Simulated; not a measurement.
# Magnetic state of SmS from several starts

Aim: find out whether SmS carries moments, and which collinear order costs least.

Main program and level: unnamed code; PBE with U = 6 eV on Sm f; plane-wave spin-polarised DFT, collinear, default PAW files, self-consistent single point.

The database entry behind the starting cell differs from later determinations by our own check (inexact against later determinations), so it need not match the best structure at ambient conditions.

In doubt: a part-filled 4f shell, where there is one, can sit in one of many states, so energies may not be the lowest and differences between runs may mislead.

### 1. Set-up

It takes space group Fm-3m (No. 225, cubic). Conventional cell: a = 5.880 Å, b = 5.880 Å, c = 5.880 Å, α = 90.00°, β = 90.00°, γ = 90.00°. Nearest to Sm lie 6 S at 2.94 Å. Nearest to S lie 6 Sm at 2.94 Å. Farther neighbours and most contacts between anions are not listed.

### 2. Run 1 (ferro +)

A self-consistent run from these starting moments shows which magnetic state they lead to.

All moments start parallel, the simplest order.

File input.yaml:

```yaml
crystal:
  lattice:
    - [0.0, 2.94, 2.94]
    - [2.94, 0.0, 2.94]
    - [2.94, 2.94, 0.0]
  atoms:
    - { symbol: Sm, position: [0.5, 0.5, 0.5], spin: 5.0 }
    - { symbol: S, position: [0.0, 0.0, 0.0] }
magnetization:
  spin_polarized: true
kpoints:
  mp_grid: { grid: [8, 8, 8] }
hamiltonian:
  xc: pbe
  hubbard: { sites: [{ species: Sm, l: f, u_eff: 6.0 }] }
scf:
  occupations: { method: fermi_dirac, width: 0.1 }
checkpoint:
  write: ground.run
  compress: false
  write_wavefunctions: false
  write_every: 100000
```

Run with:

```sh
dft run input.yaml --threads 2 --pin off --max-ram 5120MiB --backend cpu --events-out ev --progress --plain --runs-dir out
```

Numbers of over 12 decimals in the logs are rounded to 6 here.

The program printed:

```text
Sm: projections on atomic orbitals take those of the free atom [Kr 4d10] 4f6 5s2 5p6 5d0 6s2, of charge +0.00 (hamiltonian.pseudopotentials.projection_atoms); the dataset's partial waves leave at most 1.0e-3 of an orbital's norm unspanned inside its sphere
S: projections on atomic orbitals take those of the free atom [Ne] 3s2 3p4, of charge +0.00 (hamiltonian.pseudopotentials.projection_atoms); the dataset's partial waves leave at most 1.6e-7 of an orbital's norm unspanned inside its sphere
band count auto-derived: 19 (N_el = 22.0; filled up to band 11; 18 by the electrons, moments and atoms)
Engine: dft, aarch64-unknown-linux-gnu
Pseudopotentials: kind: paw
Pseudopotential: Sm, paw, valence charge 16, recommended cutoff 420 eV (normal), Sm.paw
Pseudopotential: S, paw, valence charge 6, recommended cutoff 420 eV (normal), S.paw
Functional definition: PBE
  parameter kappa = 0.804
  parameter beta = 0.066725
  exchange = pbe_x(kappa = kappa, mu = beta*pi^2/3)
  correlation = pbe_c(beta = beta)
Crystal: 2 atoms, lattice volume = 50.824 Å³
Basis set: ecut = 420 eV, 965 PW (Γ)
Bands: 22, of which v1, the nominal top of the filled ones, is band 11 counted from 1 (10 counted from 0)
Symmetry: 48 space group operations
Space group: Fm-3m (ITA 225), of the structure as read, at distance tolerance 3.7e-5 Å
Magnetic group: BNS 225.116 (UNI 1618), of the structure as read, at distance tolerance 3.7e-5 Å
k-points: 29 of 512
Non-local potential: Sm, projectors of the file, l = 0: 3, l = 1: 2, l = 2: 2, l = 3: 3
Non-local potential: S, projectors of the file, l = 0: 2, l = 1: 2, l = 2: 2
PAW form: soft (Blöchl's): semilocal exchange-correlation on the pseudo side does not see the compensation charge
PAW one-centre angular grid: Sm, 590 points (default); XC on 64 Gauss nodes
PAW one-centre angular grid: S, 110 points (default); XC on 64 Gauss nodes
Initial density: superposition of atomic densities (chi_scale 0.1, normalization cell, long waves kept (reshape's long-wave potential 0.00 eV rms))
Initial wavefunctions: pseudopotential atomic-orbital guess
Functional: x = pbe(κ = 0.804, μ = 0.219515), c = pbe(β = 0.066725)
SCF iter   1: F=—  HF=-9149.176657 eV  |F-HF|=—  |Δ(HF+E_count)|=         —  Δρ=1.64e-2 (↑1.64e-2 ↓1.25e-2)  dr2=4.96e-1  dr2_m=1.41e-2  M=5.322 μB ∫|m|=5.380 μB  β_m=0.30  ethr=3.10e-3  ⟨swp⟩=5.2  Hψ=6190  notcnv=0  defer=37
preconditioner: auto → Kerker (q_TF=auto, 2.373 Å⁻¹)  [metal: Δε(μ)=0.023 eV  Ē_g=13.799 eV  σ=0.100 eV  W_gap=0.06  n_scr=14 (ndim 8)  ℏωp=23.3 eV  f_vac=0.000  D(μ)=1.12/eV (n_scr^D=8)]
spin=Collinear: Kerker preconditioning applied to the charge; magnetization (m = ρ↑ − ρ↓) channel mixes plain (no charge-response kernel on spin).
SCF iter   2: F=—  HF=-9149.159006 eV  |F-HF|=—  |Δ(HF+E_count)|=   1.77e-2  Δρ=1.19e-2 (↑1.19e-2 ↓8.72e-3)  dr2=2.41e-1  dr2_m=9.61e-3  M=5.369 μB ∫|m|=5.426 μB  β_m=0.60  ethr=2.26e-3  ⟨swp⟩=1.9  Hψ=1956  notcnv=0
SCF iter   3: F=—  HF=-9149.111645 eV  |F-HF|=—  |Δ(HF+E_count)|=   4.74e-2  Δρ=3.51e-3 (↑3.51e-3 ↓2.55e-3)  dr2=1.27e-2  dr2_m=1.46e-3  M=5.400 μB ∫|m|=5.467 μB  β_m=0.66  ethr=1.09e-3  ⟨swp⟩=3.6  Hψ=2866  notcnv=0
SCF iter   4: F=—  HF=-9149.179336 eV  |F-HF|=—  |Δ(HF+E_count)|=   6.77e-2  Δρ=5.19e-3 (↑5.19e-3 ↓1.54e-3)  dr2=2.16e-2  dr2_m=3.27e-3  M=5.465 μB ∫|m|=5.541 μB  β_m=0.66  ethr=5.77e-5  ⟨swp⟩=2.0  Hψ=2121  notcnv=0
SCF iter   5: F=—  HF=-9149.179193 eV  |F-HF|=—  |Δ(HF+E_count)|=   1.43e-4  Δρ=2.36e-3 (↑2.36e-3 ↓9.38e-4)  dr2=4.53e-3  dr2_m=6.51e-4  M=5.475 μB ∫|m|=5.554 μB  β_m=0.83  ethr=5.77e-5  ⟨swp⟩=2.0  Hψ=2335  notcnv=0
SCF iter   6: F=—  HF=-9149.211827 eV  |F-HF|=—  |Δ(HF+E_count)|=   3.26e-2  Δρ=3.79e-3 (↑3.79e-3 ↓5.13e-4)  dr2=5.99e-3  dr2_m=1.89e-3  M=5.512 μB ∫|m|=5.597 μB  β_m=0.91  ethr=2.06e-5  ⟨swp⟩=2.0  Hψ=2357  notcnv=0
SCF iter   7: F=—  HF=-9149.232417 eV  |F-HF|=—  |Δ(HF+E_count)|=   2.06e-2  Δρ=2.40e-3 (↑2.40e-3 ↓3.16e-4)  dr2=2.29e-3  dr2_m=8.18e-4  M=5.528 μB ∫|m|=5.617 μB  β_m=0.86  ethr=2.06e-5  ⟨swp⟩=2.0  Hψ=2333  notcnv=0
SCF iter   8: F=—  HF=-9149.241919 eV  |F-HF|=—  |Δ(HF+E_count)|=   9.50e-3  Δρ=1.33e-3 (↑1.33e-3 ↓1.65e-4)  dr2=6.98e-4  dr2_m=2.46e-4  M=5.535 μB ∫|m|=5.624 μB  β_m=0.76  ethr=1.04e-5  ⟨swp⟩=2.0  Hψ=2235  notcnv=0
SCF iter   9: F=—  HF=-9149.253100 eV  |F-HF|=—  |Δ(HF+E_count)|=   1.12e-2  Δρ=7.80e-4 (↑7.80e-4 ↓6.11e-5)  dr2=2.74e-4  dr2_m=7.39e-5  M=5.543 μB ∫|m|=5.632 μB  β_m=0.73  ethr=3.17e-6  ⟨swp⟩=2.0  Hψ=2506  notcnv=0
SCF iter  10: F=—  HF=-9149.250101 eV  |F-HF|=—  |Δ(HF+E_count)|=         —  Δρ=5.48e-2 (↑5.48e-2 ↓4.63e-3)  dr2=1.40e0  dr2_m=3.59e-1  M=5.973 μB ∫|m|=6.114 μB  β_m=0.73  ethr=1.24e-6  ⟨swp⟩=2.0  Hψ=2304  notcnv=0
[...]
SCF iter  13: F=—  HF=-9150.320872 eV  |F-HF|=—  |Δ(HF+E_count)|=   2.27e-2  Δρ=6.19e-3 (↑6.19e-3 ↓2.12e-3)  dr2=1.57e-2  dr2_m=4.57e-3  M=6.000 μB ∫|m|=6.135 μB  β_m=0.91  ethr=1.24e-6  ⟨swp⟩=4.9  Hψ=5087  notcnv=0
SCF iter  14: F=—  HF=-9150.351114 eV  |F-HF|=—  |Δ(HF+E_count)|=   3.02e-2  Δρ=1.91e-3 (↑1.91e-3 ↓8.07e-4)  dr2=3.91e-3  dr2_m=3.68e-4  M=6.000 μB ∫|m|=6.133 μB  β_m=0.93  ethr=1.24e-6  ⟨swp⟩=3.6  Hψ=4208  notcnv=0
SCF iter  15: F=—  HF=-9150.351817 eV  |F-HF|=—  |Δ(HF+E_count)|=   7.03e-4  Δρ=2.50e-4 (↑2.50e-4 ↓2.42e-4)  dr2=1.62e-4  dr2_m=4.61e-6  M=6.000 μB ∫|m|=6.134 μB  β_m=0.97  ethr=1.24e-6  ⟨swp⟩=2.0  Hψ=2354  notcnv=0
SCF iter  16: F=—  HF=-9150.351977 eV  |F-HF|=—  |Δ(HF+E_count)|=   1.59e-4  Δρ=1.04e-4 (↑1.04e-4 ↓7.22e-5)  dr2=1.37e-5  dr2_m=1.18e-6  M=6.000 μB ∫|m|=6.136 μB  β_m=0.98  ethr=7.36e-7  ⟨swp⟩=2.8  Hψ=1989  notcnv=0
Symmetry: 12 space group operations
k-points: 65 of 512
Initial density: handed on by an earlier stage of this run
SCF iter   1: F=—  HF=-9150.358587 eV  |F-HF|=—  |Δ(HF+E_count)|=         —  Δρ=2.34e-2 (↑2.34e-2 ↓5.25e-4)  dr2=4.28e-2  dr2_m=6.60e-2  M=6.000 μB ∫|m|=6.134 μB  ethr=4.55e-6  ⟨swp⟩=8.6  Hψ=17711  notcnv=0  defer=56
iteration 1: the SCF starts in the orbital order of the open f shells that the search before it chose, by its bands or by converging an SCF in each of two, with that order's moments; the next order that was found lies 976 meV higher
preconditioner: auto → none  [insulator: Δε(μ)=0.261 eV  Ē_g=13.972 eV  σ=0.100 eV  W_gap=0.51  n_scr=14 (ndim 8)  ℏωp=23.3 eV  f_vac=0.000  D(μ)=0.07/eV (n_scr^D=0)  ε∞_Penn≈3.8]
SCF iter   2: F=—  HF=-9150.362684 eV  |F-HF|=—  |Δ(HF+E_count)|=   4.10e-3  Δρ=8.95e-4 (↑3.43e-4 ↓8.95e-4)  dr2=1.47e-4  dr2_m=1.06e-4  M=6.000 μB ∫|m|=6.134 μB  β_m=0.30  ethr=4.55e-6  ⟨swp⟩=2.5  Hψ=7126  notcnv=0
SCF iter   3: F=—  HF=-9150.362714 eV  |F-HF|=—  |Δ(HF+E_count)|=   2.98e-5  Δρ=6.38e-4 (↑1.33e-4 ↓6.38e-4)  dr2=4.64e-5  dr2_m=5.36e-5  M=6.000 μB ∫|m|=6.134 μB  β_m=0.45  ethr=6.70e-7  ⟨swp⟩=2.0  Hψ=4081  notcnv=0
SCF iter   4: F=—  HF=-9150.362768 eV  |F-HF|=—  |Δ(HF+E_count)|=   5.37e-5  Δρ=2.64e-4 (↑1.26e-4 ↓2.64e-4)  dr2=1.47e-5  dr2_m=1.15e-5  M=6.000 μB ∫|m|=6.134 μB  β_m=0.46  ethr=2.11e-7  ⟨swp⟩=2.9  Hψ=4891  notcnv=0
SCF iter   5: F=—  HF=-9150.362779 eV  |F-HF|=—  |Δ(HF+E_count)|=   1.11e-5  Δρ=3.12e-5 (↑3.05e-5 ↓3.12e-5)  dr2=5.36e-7  dr2_m=3.38e-7  M=6.000 μB ∫|m|=6.134 μB  β_m=0.45  ethr=6.68e-8  ⟨swp⟩=2.4  Hψ=4182  notcnv=0
SCF iter   6: F=-9150.362779 eV  HF=-9150.362779 eV  |F-HF|=7.34e-8  |Δ(HF+E_count)|=   3.94e-7  Δρ=1.21e-5 (↑1.21e-5 ↓7.64e-6)  dr2=2.98e-8  dr2_m=3.63e-8  M=6.000 μB ∫|m|=6.134 μB  ethr=4.55e-10  ⟨swp⟩=5.3  Hψ=12206  notcnv=0
SCF 1 converged in 6 iterations: F = -9150.362779 eV  dr2 = 2.98e-8
  greatest PAW one-centre occupation: 0.990 electrons in one spin orbital (limit 2), on the Sm atom at site 0 (counted from 0), in its partial waves of l = 0
SCF converged after 22 iterations (16 of them in the search for the orbital order of the open f shells)
Magnetization: 5.9999 μB (14.0000 up, 8.0000 down)
Absolute magnetization: 6.1336 μB (∫|ρ↑−ρ↓|, with the PAW one-centre terms)
Spin contamination: 0.0096 ħ² per cell (⟨S²⟩ above its minimum at these occupations)
Per-site moments (μB) at R_I (Å): [(5.823562, 1.21275), (-0.062694, 1.21275)]
Free energy (F): -9150.362779 eV
Harris-Foulkes:  -9150.362779 eV  (|F-HF|=7.34e-8)
Internal energy: -9150.359723 eV  (E = F + TS)
E sigma→0 (E₀):  -9150.361251 eV
Entropy (-TS):   -0.003056 eV (-1.528 meV/atom)
Fermi energy:    10.002344 eV
--- Per-component energies (eV) ---
  E_band       = -6.255121
  E_kinetic    = 439.359936
  E_local      = -1701.896217  (includes V_loc(G=0)·N_el)
  E_nonlocal   = 444.087079
  E_hartree    = 669.923546
  E_xc         = -272.404281
  E_vxc        = -278.847077  (∫ρ·V_xc dr)
  E_hubbard    = 0.218961  (on-site DFT+U / exact-exchange correction)
  E_vhub       = -17.475326  (the Hubbard potential's part of the band-sum identity)
  E_paw        = -6834.174877  (= ΣΔE_a)
  E_vpaw       = -231.329522  (= ΣTr[D̂ρ^β])
  E_aug_tail   = 0.000001  (compensation charges beyond the density's cutoff)
  E_ewald      = -1895.473871
  E_smearing   = -0.003056  (= −TS)
  E_closure    = -0.000000  (closes the sum)
  Σ components = -9150.362779   (vs F -9150.362779, Δ=0.00e0)
--- Band table (eV; the first three rows and the last of 130) ---
  k-point 0 ↑: bands = [... 7 lower, 8.2535, 8.8104, 8.9172, 8.9936, 8.9936, 9.9547, 9.9547, 11.9580, ... 7 higher]
  k-point 1 ↑: bands = [... 7 lower, 7.6517, 8.8114, 8.9011, 8.9488, 8.9488, 9.6646, 9.6646, 12.0883, ... 7 higher]
  k-point 2 ↑: bands = [... 7 lower, 7.1924, 8.8137, 8.8495, 8.8495, 8.9367, 9.2722, 9.2722, 12.3840, ... 7 higher]
  k-point 64 ↓: bands = [... 7 lower, 7.4608, 11.9838, 15.2994, 15.9684, 16.1021, 16.3928, 16.9328, 18.1095, ... 7 higher]
Occupation matrices written to <dir>
```

Run time: 53 s. Hardware: 2 threads of Arm Neoverse N1, shared host; peak memory 0.43 GiB.

Site moment by atom:

```csv
atom,site moment (μB)
Sm1,5.82
S2,-0.06
```

The run ends ferromagnetic, with moments up to 5.82 μB.

(Part 1 of 2 ends here.)

[Logs and program files are shortened in this print: banners, set-up blocks, solver, clock and traceback lines can be left out without a mark of their own.]

[Logs are printed without paths, hosts, clocks, repeated set-up lines and the standing remarks that a program may print on its own settings, such as how far it seeks lower states.]

[Hosts, paths, dates, database ids (printed as entryN), source tags and the programs' standing remarks are cut or masked in the printed files.]

[Where a cell is said to come from a database of computed structures, the database is the Materials Project.]
